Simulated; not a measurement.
# The substitutional impurity Pt_Zn in ZnS (F-43m) at charge 0, part 2 of 2

Wanted: the geometry of Pt_Zn at charge 0 in ZnS (F-43m), and the states that it brings. We take a cell of 54 host atoms with 1 Zn taken out and 1 Pt put in.

Plane-wave PAW DFT, r2SCAN; relaxation and single points of a defect supercell.

So far: The starting structure; Geometry, r2SCAN.

**3. Single point**

Level of this step: plane-wave PAW DFT, r2SCAN; single point of a neutral defect supercell on the structure relaxed with r2SCAN; PAW set soft_1.

Defect states can disperse in a cell of this size, so the energy is taken again at a 2×2×2 shifted mesh, on the relaxed structure. This run also reports how far each state near the gap is spread, and the spin density at the nuclei.

The sampling is now a 2×2×2 shifted mesh.

Input file q0_M2.point/input.yaml:

```yaml
crystal:
  checkpoint: "../q0_M2.relax.run"
  host: checkpoint
basis:
  ecutwfc: 500
  xc_grid: 2
hamiltonian:
  xc: r2scan
  pseudopotentials: { kind: paw, paw: { folder: soft_1 } }
kpoints:
  mp_grid: { grid: [2, 2, 2], shift: [0.5, 0.5, 0.5] }
magnetization:
  spin_polarized: true
  initial_magnetization: 2
  spin_locking: { lock_magnetization: hard }
scf:
  occupations: { method: fermi_dirac, width: 0.01 }
  max_iter: 60
output:
  forces: true
  eigenvalues: true
  charged_corrections:
    epsilon: 6.09
    static_epsilon: 9.21
    defect_position: [0.666667, 0.333333, 0.666667]
  eigenstates: { localisation: true }
  populations: true
  efg: {}
  band_densities: [{ bands: [v1, v1] }, { bands: [c1, c1] }]
  write_density: true
  write_potential: true
  volumetric_format: npy
  elf: true
checkpoint:
  read: "../q0_M2.relax.run"
  write: "../q0_M2.point.run"
  compress: false
  write_wavefunctions: false
  write_every: 100000
```

Started as:

```console
$ dft run input.yaml --threads 4 --pin off --max-ram 15073MiB --backend cpu --events-out ev --progress --plain --runs-dir out
```

Numbers of over 12 decimals in the logs are rounded to 6 here.

Output:

```text
[...]
crystal.checkpoint: the structure is that of <dir>, a `relax` run, at its step 7: its result, under r2scan at a charge of 0 e; 54 atoms read, 0 with a starting moment; crystal.structure_sha256 for this input is
Pt: output.efg is read without spin–orbit coupling, which moves field gradients at and beside such atoms by some per cent and up to a factor of two; PAW files take it under magnetization.noncollinear and magnetization.spin_orbit
[...]
Crystal: 54 atoms, lattice volume = 1057.178 Å³
Basis set: ecut = 500 eV, 26813 PW (Γ), exchange–correlation on 180×180×180 points (8 copies of the dense FFT grid, shifted against one another)
Bands: 301, of which v1, the nominal top of the filled ones, is band 246 counted from 1 (245 counted from 0)
Symmetry: 1 space group operations
[...]
k-points: 4 of 8 (time reversal used)
[...]
Stability of the state it starts from, as read at its close in the collinear treatment: not read, because the mixer in use, unlike msr1, does not test its closes by its own steps (another_mixer); its run was given moments
Starting moments: Σ|m| = 2 μB on 54 of 54 sites; this step starts from the density that it was given
[...]
SCF iter  12: F=-123512.511719 eV  HF=-123512.511719 eV  |F-HF|=6.30e-9  |Δ(HF+E_count)|=   4.15e-8  Δρ=7.06e-7 (↑6.48e-7 ↓7.06e-7)  dr2=1.40e-8  dr2_τ=1.29e-10  dr2_m=4.81e-10  M=2.000 μB ∫|m|=2.196 μB  ethr=1.18e-11  ⟨swp⟩=8.0  Hψ=14999  notcnv=0
SCF 1 converged in 12 iterations: F = -123512.511719 eV  dr2 = 1.40e-8
[...]
this state was not tested for a lower state beside it, because the mixer in use, unlike msr1, does not test its closes by its own steps (another_mixer; see scf.mixing.algorithm and scf.lower_state_search)
SCF converged after 12 iterations
Magnetization: 2.0000 μB (247.0000 up, 245.0000 down)
Absolute magnetization: 2.1994 μB (∫|ρ↑−ρ↓|, with the PAW one-centre terms)
[...]
Per-site moments (μB) at R_I (Å): [(8.94747950497817e-5, 0.959562), (0.017837, 0.961641), (0.000124464, 0.959193), [... 51 left out ...]
Free energy (F): -123512.511719 eV
[...]
Internal energy: -123512.511719 eV  (E = F + TS)
E sigma→0 (E₀):  -123512.511719 eV
Fermi energy:    6.697154 (↑ 7.579564, ↓ 6.697154) eV
[...]
--- Forces (eV/Å), atoms counted from 1 ---
  atom   1  Zn     0.02480927     0.02456216     0.02563663
  atom   2  S     -0.01473170     0.01074725    -0.01555072
  [... 2 atoms left out ...]
  atom   5  Zn     0.01818029     0.03510396     0.02275513
  [... 3 atoms left out ...]
  atom   9  Zn     0.01669785     0.02121346     0.03579541
  [... 12 atoms left out ...]
  atom  22  S      0.00959678     0.00975661     0.00616067
  [... 1 atom left out ...]
  atom  24  S     -0.02438383    -0.02412990     0.00498302
  atom  25  Zn     0.03718346     0.02125589     0.01878371
  [... 2 atoms left out ...]
  atom  28  S     -0.01519491     0.00554667    -0.02153346
  [... 8 atoms left out ...]
  atom  37  Zn     0.02046870     0.03666474     0.01803615
  [... 2 atoms left out ...]
  atom  40  S      0.00682993    -0.01774912    -0.01944241
  [... 6 atoms left out ...]
  atom  47  Pt    -0.01736790    -0.01478101    -0.01897692
  [... 3 atoms left out ...]
  atom  51  Zn     0.02012180     0.01700813     0.03702804
  [... 3 atoms left out ...]
  max |Σ_I F_I| component: 8.25e-4 eV/Å
--- PAW observables at the nuclei: V_zz in 10²¹ V/m², potentials from the cell's mean, atoms counted from 1 ---
  [... 8 lines on atoms farther from the defect left out ...]
  atom   5  Zn V_zz =    -0.414387   η = 0.9310   by run symmetry: allowed
            electrostatic potential = -3942.584918 V   contact ρ = 169878.442609 e/Å³   contact ρ_s (e/Å³): all electrons +0.014704, valence +0.017476
  [... 6 lines on atoms farther from the defect left out ...]
  atom   9  Zn V_zz =    -0.407386   η = 0.9661   by run symmetry: allowed
[...]
atom  22  S  V_zz =    -1.427395   η = 0.0028   by run symmetry: allowed
[...]
atom  24  S  V_zz =    +5.443277   η = 0.1132   by run symmetry: allowed
[...]
atom  25  Zn V_zz =    -0.413562   η = 0.9189   by run symmetry: allowed
[...]
atom  28  S  V_zz =    +5.422554   η = 0.1157   by run symmetry: allowed
[...]
atom  37  Zn V_zz =    -0.409675   η = 0.9357   by run symmetry: allowed
[...]
atom  40  S  V_zz =    +5.396993   η = 0.1166   by run symmetry: allowed
[...]
atom  47  Pt V_zz =   -38.112250   η = 0.0151   by run symmetry: allowed
[...]
atom  51  Zn V_zz =    -0.407883   η = 0.9459   by run symmetry: allowed
[...]
--- Band table (eV; the first three rows and the last of 8) ---
[...]
[... further k-points left out ...]
--- Löwdin populations: 54 sites ---
  site symbol       q [e]    m [muB]
     0     Zn     10.6752     0.0000
     1      S      7.1283     0.0209
  [... 2 atoms left out ...]
     4     Zn     10.6777     0.0001
  [... 3 atoms left out ...]
     8     Zn     10.6777     0.0001
  [... 12 atoms left out ...]
    21      S      7.0015     0.0459
  [... 1 atom left out ...]
    23      S      6.8967     0.2694
    24     Zn     10.6776     0.0001
  [... 2 atoms left out ...]
    27      S      6.8968     0.2685
  [... 8 atoms left out ...]
    36     Zn     10.6776     0.0001
  [... 2 atoms left out ...]
    39      S      6.8974     0.2673
  [... 6 atoms left out ...]
    46     Pt     17.4917     0.9866
  [... 3 atoms left out ...]
    50     Zn     10.6776     0.0001
  [... 3 atoms left out ...]
  spilling = 0.010581 (of n_electrons = 492.000000)
--- Band densities, each state counted as filled ---
  window                                       electrons  max residual (eV)  cut levels
  bands: [v1, v1]                    1.000000 + 1.000000             1.4e-4           1
  bands: [c1, c1]                    1.000000 + 1.000000             1.3e-4           1
```

It took 8.6 min on 4 threads of Arm Neoverse V1, shared host; peak memory 8.3 GiB.

Under r2SCAN at a 2×2×2 shifted mesh the largest force component on this structure is 0.05 eV/Å.

From eigenstates.tsv, first k-point; energies on the run's zero. The participation number counts the atoms that a state is spread over, of 54; bands count from 0.

```csv
spin,band,energy (eV),occupation,participation,largest share on,share
down,239,5.142,1.00,37.1,Pt47,0.07
down,240,5.417,1.00,16.5,Pt47,0.19
down,241,5.417,1.00,16.5,Pt47,0.19
down,242,5.612,1.00,37.4,S30,0.05
down,243,5.612,1.00,37.3,S42,0.05
down,244,6.374,1.00,4.5,Pt47,0.42
down,245,7.231,0.00,3.7,Pt47,0.48
down,246,7.232,0.00,3.7,Pt47,0.48
down,247,8.922,0.00,53.1,Zn13,0.02
down,248,9.666,0.00,51.0,Zn1,0.03
down,249,9.806,0.00,50.5,Zn13,0.04
up,241,5.326,1.00,23.1,Pt47,0.13
up,242,5.534,1.00,33.3,Pt47,0.05
up,243,5.535,1.00,33.3,Pt47,0.05
up,244,6.167,1.00,5.1,Pt47,0.39
up,245,6.210,1.00,7.2,Pt47,0.29
up,246,6.213,1.00,7.2,Pt47,0.29
up,247,8.897,0.00,53.2,Zn13,0.02
up,248,9.652,0.00,51.8,Zn13,0.03
up,249,9.790,0.00,52.2,Zn13,0.03
up,250,10.014,0.00,50.0,Zn39,0.03
up,251,10.014,0.00,50.0,Zn23,0.03
```

Under r2SCAN at the first k-point of a 2×2×2 shifted mesh, the highest filled state is spin down, spread over 4 of 54 atoms, and the lowest empty one, 0.86 eV above it, is spin down, spread over 4 of 54 atoms.

Valence electrons by atom (Löwdin), nearest atoms first, with the excess over far atoms of the same element, which can also hold differences between inequivalent host sites (the log counts sites from 0):

```csv
atom,distance from the centre (Å),electrons,excess
Pt47,0.21,17.492,-
S40,2.31,6.897,-0.235
S24,2.32,6.897,-0.236
S28,2.32,6.897,-0.235
S22,2.56,7.001,-0.131
Zn5,3.78,10.678,0.002
Zn9,3.78,10.678,0.002
Zn37,3.78,10.678,0.002
```

The largest moments in the atoms' spheres: Pt47 0.83, S24 0.14, S28 0.14, S40 0.14, S22 0.04, S2 0.02 μB.

Isotropic hyperfine couplings from the contact spin densities (Fermi contact term with core polarisation, no dipolar part), the largest:

```csv
atom,isotope,distance from the centre (Å),contact spin density (e/Å³),A (MHz)
Pt47,195Pt,0.21,-6.49,-469.2
S24,33S,2.32,1.19,30.4
S28,33S,2.32,1.19,30.2
S40,33S,2.31,1.18,29.9
Zn29,67Zn,3.87,0.279,5.8
Zn41,67Zn,3.86,0.279,5.8
Zn45,67Zn,3.87,0.278,5.8
S16,33S,5.87,0.205,5.2
S2,33S,5.87,0.204,5.2
S32,33S,5.87,0.204,5.2
```

Spin density in the ac plane at fractional y = 0.333, through the centre, with atoms of Zn and Pt within 0.45 Å of it.

Values in e/Å³, 13 rows by 16 columns, each cell a mean:
```
0.00 0.00 0.00 0.00 0.00 0.00 0.00 0.00 0.01 0.00 0.00 0.00 0.00 0.00 0.00 0.00
0.00 0.00 0.00 0.00 0.00 0.00 0.00 0.00 0.02 0.04 0.01 0.00 0.00 0.00 0.00 0.00
0.00 0.00 0.00 0.00 0.00 0.00 0.00 0.01 0.01 0.01 0.00 0.00 0.00 0.00 0.00 0.00
0.00 0.00 0.00 0.00 0.00 0.00 0.00 0.01 0.06 0.20 0.24 0.00 0.00 0.00 0.00 0.00
0.01 0.00 0.00 0.00 0.00 0.01 0.00 0.00 0.02 0.19 0.26 0.29 0.02 0.02 0.01 0.00
0.00 0.00 0.00 0.00 0.00 0.00 0.00 0.01 0.00 0.00 0.15 0.21 0.02 0.03 0.03 0.00
0.00 0.00 0.00 0.00 0.00 0.00 0.00 0.00 0.01 0.01 0.00 0.02 0.02 0.01 0.01 0.00
0.00 0.00 0.00 0.00 0.00 0.00 0.00 0.00 0.00 0.00 0.00 0.00 0.00 0.00 0.00 0.00
0.01 0.00 0.00 0.00 0.00 0.00 0.00 0.00 0.00 0.00 0.01 0.00 0.00 0.00 0.00 0.01
0.00 0.00 0.00 0.00 0.00 0.00 0.00 0.00 0.00 0.00 0.00 0.00 0.00 0.00 0.00 0.00
0.00 0.00 0.00 0.00 0.00 0.00 0.00 0.00 0.00 0.00 0.00 0.00 0.00 0.00 0.00 0.00
0.00 0.00 0.00 0.00 0.00 0.00 0.00 0.00 0.00 0.00 0.00 0.00 0.00 0.00 0.00 0.00
0.00 0.00 0.00 0.00 0.00 0.01 0.00 0.00 0.00 0.00 0.01 0.00 0.00 0.00 0.00 0.00
```
Columns run along a (11.4 Å), rows up along c (11.4 Å). Atoms in or near the plane, at fractional coordinates: Zn at (0.00, 0.00), Zn at (0.00, 0.34), Zn at (0.00, 0.67), Zn at (0.34, 0.00), Zn at (0.33, 0.33), Zn at (0.33, 0.67), Zn at (0.67, 0.00), Zn at (0.67, 0.33), Pt at (0.66, 0.66).

Electrostatic potential energy in the ac plane at fractional y = 0.333, through the centre, with atoms of Zn and Pt within 0.45 Å of it. With pseudopotentials it is smooth inside the atoms' cores, unlike the true potential.

Ten even steps from '0' (-60 eV) to '9' (10 eV), each cell a mean:
```
01489999851015899998410379999973
65689877887557898778865579877898
99999976789999998667999999986689
99999998889999999877899999998789
99999999999999999999999999999999
89999999878999999987899999999877
47999998533589999863247999999732
02699998510048999961001699999730
01589999841027999984000379999973
65689878887557998898521479877888
99999876799999998789987889976689
99999988899999999888999999998789
99999999999999999999999999999999
89999999878999999998899999999877
47999998633589999985347999999732
02699999610048999984001699999730
01589999851026999997300379999963
65689877887557998789854579877898
99999876799999998768998899986789
99999998889999999878999999998889
99999999999999999999999999999999
89999999888999999998789999999877
37999999632589999985336899999742
02699999620037999985101589999730
```
Columns run along a (11.4 Å; values clipped at the 3rd and 97th percentile), rows up along c (11.4 Å). Atoms in or near the plane, at fractional coordinates: Zn at (0.00, 0.00), Zn at (0.00, 0.34), Zn at (0.00, 0.67), Zn at (0.34, 0.00), Zn at (0.33, 0.33), Zn at (0.33, 0.67), Zn at (0.67, 0.00), Zn at (0.67, 0.33), Pt at (0.66, 0.66).

Valence density in the ac plane at fractional y = 0.333, through the centre, with atoms of Zn and Pt within 0.45 Å of it. It is the smooth field of the valence electrons, not physical close to the nuclei.

Values in e/Å³, 13 rows by 16 columns, each cell a mean:
```
 7  1  0  1  1  7  2  0  1  1  4  5  0  0  1  1
 0  0  0  1  1  0  0  0  1  1  0  0  0  0  1  0
 0  0  0  0  0  0  0  0  0  1  0  0  0  0  0  0
 3  0  0  0  2  4  0  0  0  2  4  1  0  0  0  4
13  1  0  0  2 16  2  0  0  2  9  5  1  0  0  5
 0  0  0  1  1  0  0  0  1  1  1  2  0  1  1  0
 0  0  0  0  0  0  0  0  0  0  0  0  0  0  0  0
 1  0  0  0  1  1  0  0  0  0  1  0  0  0  0  1
14  1  0  0  3 18  2  0  0  1 16  6  0  0  0  8
 1  0  0  1  1  2  1  0  1  1  1  2  0  1  1  1
 0  0  0  1  1  0  0  0  0  1  0  0  0  0  1  0
 0  0  0  0  0  0  0  0  0  0  0  0  0  0  0  0
10  0  0  0  2 13  1  0  0  1 12  4  0  0  0  7
```
Columns run along a (11.4 Å), rows up along c (11.4 Å). Atoms in or near the plane, at fractional coordinates: Zn at (0.00, 0.00), Zn at (0.00, 0.34), Zn at (0.00, 0.67), Zn at (0.34, 0.00), Zn at (0.33, 0.33), Zn at (0.33, 0.67), Zn at (0.67, 0.00), Zn at (0.67, 0.33), Pt at (0.66, 0.66).

From the caveats of place-levels on the r2SCAN run of this state at a 2×2×2 shifted mesh, each cut to its opening words:

- charge 0 (2 μB): flagged: stability check not made

**4. What came out**

```
charge                                                                 : 0
total moment                                                           : 2.00 μB, locked in the input
energy gained in the first finished relaxation of this state as set up : 0.67 eV, from the randomly displaced start
largest displacement from the ideal sites                              : 0.24 Å
neighbours of Pt47                                                     : S 2.36, S 2.40, S 2.40, S 2.40, Zn 3.70, Zn 3.70, Zn 3.70 Å
move of Pt47 off its site                                              : 0.21 Å
highest filled state at the first k-point                              : spin down, spread over 4 of 54 atoms
lowest empty state at the first k-point                                : 0.86 eV above it, spin down, spread over 4 of 54 atoms
largest moment in an atom's sphere                                     : 0.83 μB on Pt47
largest contact hyperfine coupling                                     : -469 MHz (195Pt, Pt47)
```

**Reading.** At charge 0 the cell relaxes by 0.67 eV from its start (a figure that depends in part on that start) in its first finished relaxation; after the last one (r2SCAN) atoms stand up to 0.24 Å from the ideal sites; at the first k-point the highest filled state is spread over 4 of 54 atoms and the lowest empty one lies 0.86 eV above it. place-levels (r2SCAN) holds charge 0 at 2 μB (lowest) and 0 μB (0.32 eV over the lowest), and puts (+1/0) at 0.36 eV and (0/−1) at 1.51 eV above the valence top, with a gap of 2.70 eV. The energy fell by 0.673 eV from the randomly displaced start; against the sites as typed, S22 ends farthest off, by 0.24 Å, once the mean shift is taken out. Keep in mind: r2SCAN makes the gap too small and tends to spread out bound carriers; spin–orbit coupling, which can matter with heavy atoms, is left out.

[Logs are printed without paths, hosts, clocks, repeated set-up lines and the standing remarks that a program may print on its own settings, such as how far it seeks lower states.]

[Hosts, paths, dates, database ids (printed as entryN), source tags and the programs' standing remarks are cut or masked in the printed files.]

[A defect's name tells the site on which it was built; relaxed atoms can leave that site.]

[For some hosts the program warned that the k-mesh of the response run may be too coarse for force constants and the static dielectric constant; such warnings are not shown here.]
